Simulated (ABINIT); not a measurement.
# MgS (F-43m): G0W0 in ABINIT against the wavefunction cutoff in GW, part 2 of 2

How does the gap of MgS (F-43m) converge in the wavefunction cutoff in GW?

ABINIT 10.8.3; LDA and many-body steps on it, plane waves. Known limits of the many-body steps: not at the basis limit; coarse k mesh.

So far. Step 2 (Screening, 4×4×4 mesh, 26 bands, screening to 106.1 eV): Local fields lower ε∞ by 15 %. On a Γ-centred mesh this coarse the value itself is usually too large, while a short band sum pulls it down. Step 5 (19 Ha): The gap on the mesh goes from 3.17 eV to 4.92 eV, a correction of +1.75 eV.

**7. 28.5 Ha**

This step: G0W0 on LDA, plane waves, norm-conserving pseudopotentials.

run.abi reads:

```
acell 3*1.0 Angstrom
rprim 
  -0.000000000000 2.833120046800 2.833120046800
  2.833120046800 -0.000000000000 2.833120046800
  2.833120046800 2.833120046800 -0.000000000000
ntypat 2
znucl 12 16
natom 2
typat 1 2
xred 
  0.000000000000 0.000000000000 0.000000000000
  0.750000000000 0.750000000000 0.750000000000
pp_dirpath "pseudos"
pseudos "Mg.upf, S.upf"
ecut 38
ngkpt 4 4 4
nshiftk 1
shiftk 0 0 0
kptopt 1
chksymbreak 0
istwfk *1
occopt 1
irdwfk 1
optdriver 4
nband 26
gwcalctyp 0
ecutsigx 28.5
symsigma 1
nkptgw 1
kptgw 
  0.0000000000 0.0000000000 0.0000000000
bdgw 
  6 12
ecuteps 3.9
irdscr 1
ppmodel 1
ecutwfn 28.5
indata_prefix "in"
outdata_prefix "out"
tmpdata_prefix "tmp"
```

On the command line:

```bash
OMP_NUM_THREADS=1 mpirun -n 4 abinit run.abi > log
```

The program printed:

```text
.Version 10.8.3 of ABINIT. v10.8.2 released Aug 2026.

 Symmetries : space group F-4 3 m (#216); Bravais cF (face-center cubic)
[... echo of the input left out ...]
== DATASET  1 ==================================================================
-   mpi_nproc: 4, omp_nthreads: 1 (-1 if OMP is not activated)

--- !DatasetInfo
iteration_state: {dtset: 1, }
dimensions: {natom: 2, nkpt: 8, mband: 26, nsppol: 1, nspinor: 1, nspden: 1, mpw: 2252, }
cutoff_energies: {ecut:  28.5, pawecutdg:  -1.0, }
[...]
10   9.041 -10.166  -4.813  -3.249   0.814  -0.228  -8.453   1.713  10.754
       11   9.041 -10.166  -4.813  -3.249   0.814  -0.228  -8.453   1.713  10.754
       12   9.041 -10.166  -4.813  -3.249   0.814  -0.228  -8.453   1.713  10.754

== END DATASET(S) ==============================================================
================================================================================

 -outvars: echo values of variables after computation  --------
           etotal      0.0000000000E+00
            nband          26
             nkpt           8
          spgroup         216
 [... the other variables as echoed above ...]

 Calculation completed.
```

Run time: 1.9 s. Hardware: 4 MPI ranks of Arm Neoverse V2, shared host; peak memory 0.13 GiB.

Numbers from this step:

| Property | Result |
| --- | --- |
| G0W0 gap on the points computed | 4.894 eV |
| starting gap on the mesh | 3.165 eV |
| k of the valence top | 0, 0, 0 |
| k of the conduction bottom | 0, 0, 0 |
| least direct G0W0 gap on the computed points | 4.894 eV |

Against the run before, the gap moves by −0.021 eV.

**8. Screening, 4×4×4 mesh, 26 bands, screening to 106.1 eV**

This step: RPA screening on LDA, plane waves, norm-conserving pseudopotentials.

run.abi: that of step 7 with these lines changed.

```diff
@@ -23,16 +23,8 @@
 irdwfk 1
-optdriver 4
+optdriver 3
 nband 26
-gwcalctyp 0
-ecutsigx 28.5
-symsigma 1
-nkptgw 1
-kptgw 
-  0.0000000000 0.0000000000 0.0000000000
-bdgw 
-  6 12
 ecuteps 3.9
-irdscr 1
-ppmodel 1
-ecutwfn 28.5
+inclvkb 2
+awtr 1
+symchi 1
 indata_prefix "in"
```

The program printed:

```text
.Version 10.8.3 of ABINIT. v10.8.2 released Aug 2026.

 Symmetries : space group F-4 3 m (#216); Bravais cF (face-center cubic)
[... echo of the input left out ...]
== DATASET  1 ==================================================================
-   mpi_nproc: 4, omp_nthreads: 1 (-1 if OMP is not activated)

--- !DatasetInfo
iteration_state: {dtset: 1, }
dimensions: {natom: 2, nkpt: 8, mband: 26, nsppol: 1, nspinor: 1, nspden: 1, mpw: 3479, }
cutoff_energies: {ecut:  38.0, pawecutdg:  -1.0, }
[...]
--------------------------------------------------------------------------------
[... chi0 elements left out ...]
 For q-point:  0.000010 0.000020 0.000030
  dielectric constant =   4.3850
  dielectric constant without local fields =   5.1683

  Average fulfillment of the sum rule on Im[epsilon] for q-point    1 :     27.18  [%]
[... wings left out ...]
  q-point number  2        q = ( 0.250000, 0.000000, 0.000000) [r.l.u.]
--------------------------------------------------------------------------------
[... chi0 elements left out ...]
  Average fulfillment of the sum rule on Im[epsilon] for q-point    2 :     43.24  [%]

 [... 6 further q-points ...]
```

Elapsed: 3.6 s, on 4 MPI ranks; peak memory 0.46 GiB.

Numbers from this step:

```yaml
eps_infinity_with_local_fields_on_this_mesh_along_the_program_s_q_direction: 4.385
the_same_without_local_fields: 5.168
plasma_frequency: 22.02 eV
plane_waves_in_the_screening_matrix: 113
```

**9. 38 Ha**

This step: G0W0 on LDA, plane waves, norm-conserving pseudopotentials.

run.abi: that of step 8 with these lines changed.

```diff
@@ -23,8 +23,15 @@
 irdwfk 1
-optdriver 3
+optdriver 4
 nband 26
+gwcalctyp 0
+ecutsigx 38
+symsigma 1
+nkptgw 1
+kptgw 
+  0.0000000000 0.0000000000 0.0000000000
+bdgw 
+  6 12
 ecuteps 3.9
-inclvkb 2
-awtr 1
-symchi 1
+irdscr 1
+ppmodel 1
 indata_prefix "in"
```

The program printed:

```text
.Version 10.8.3 of ABINIT. v10.8.2 released Aug 2026.

 Symmetries : space group F-4 3 m (#216); Bravais cF (face-center cubic)
[... echo of the input left out ...]
== DATASET  1 ==================================================================
-   mpi_nproc: 4, omp_nthreads: 1 (-1 if OMP is not activated)

--- !DatasetInfo
iteration_state: {dtset: 1, }
dimensions: {natom: 2, nkpt: 8, mband: 26, nsppol: 1, nspinor: 1, nspden: 1, mpw: 3479, }
cutoff_energies: {ecut:  38.0, pawecutdg:  -1.0, }
[...]
10   9.041 -10.175  -4.841  -3.249   0.815  -0.227  -8.477   1.698  10.739
       11   9.041 -10.175  -4.841  -3.249   0.815  -0.227  -8.477   1.698  10.739
       12   9.041 -10.175  -4.841  -3.249   0.815  -0.227  -8.477   1.698  10.739

== END DATASET(S) ==============================================================
================================================================================

 -outvars: echo values of variables after computation  --------
           etotal      0.0000000000E+00
            nband          26
             nkpt           8
          spgroup         216
 [... the other variables as echoed above ...]

 Calculation completed.
```

The job ended after 2.1 s (4 MPI ranks; peak memory 0.16 GiB; 8.2 s of CPU time).

This step gave:

```yaml
g0w0_gap_on_the_points_computed: 4.892 eV
starting_gap_on_the_mesh: 3.165 eV
k_of_the_valence_top: 0, 0, 0
k_of_the_conduction_bottom: 0, 0, 0
least_direct_g0w0_gap_on_the_computed_points: 4.892 eV
```

Against the run before, the gap moves by −0.002 eV.

**10. Side by side**

Times are wall times on 4 MPI ranks of Arm Neoverse V2, shared host, good to a factor of about two. A run's time includes the screening step that it read.

```csv
run,mesh,bands,screening cutoff (eV),DFT gap (eV),gap on the mesh (eV),direct (eV),ε∞ used,time
11.4 Ha,4×4×4,26,106.1,3.165,4.986,4.986,4.42,4 s
19 Ha,4×4×4,26,106.1,3.165,4.915,4.915,4.40,4.8 s
28.5 Ha,4×4×4,26,106.1,3.165,4.894,4.894,4.39,4.7 s
38 Ha,4×4×4,26,106.1,3.165,4.892,4.892,4.38,5.7 s
```

**11. Results**

| Item | Value |
| --- | --- |
| 11.4 Ha | 4.986 eV |
| 19 Ha | 4.915 eV |
| 28.5 Ha | 4.894 eV |
| 38 Ha | 4.892 eV |
| known limits | not at the basis limit; coarse k mesh |

**Reading.** The setting moved: wavefunction cutoff in GW. From 11.4 Ha to 38 Ha the gap moves by −0.09 eV. It holds to 0.03 eV from 19 Ha on. Bands and screening cutoff are coupled, so a series along one setting does not show full convergence. The exchange cutoff follows the wavefunction cutoff here. Bands and cutoff are finite, so the gap is not at the basis limit. The miss can reach some tenths of an eV and take either sign; the mesh is an error of its own. In the G0W0 runs levels were corrected at 1 k point alone, so a gap called «on the mesh» is the least over those, and an edge elsewhere would be missed. The 4×4×4 mesh is coarse for this cell, which bears on the long-range parts of exchange and screening.

[Paths, hosts, dates, memory and timing lines, banners, echoed tables and standing remarks are left out of the program output.]

[Logs are printed without paths, hosts, clocks, repeated set-up lines and the standing remarks that a program may print on its own settings, such as how far it seeks lower states.]

[Runs of the session that timed out or met a known fault of the program may be left out.]

[Hosts, paths, dates, database ids (printed as entryN), source tags and the programs' standing remarks are cut or masked in the printed files.]

[G0W0 gaps are taken among the corrected bands and points alone; a level outside them can change the order at an edge.]

[Where the unnamed code stands beside ABINIT at settings called matched, ABINIT's density can come from a denser mesh and the files from another edition; pairs whose starting gaps differed by over 0.03 eV were left out, so agreement reads better than it is.]
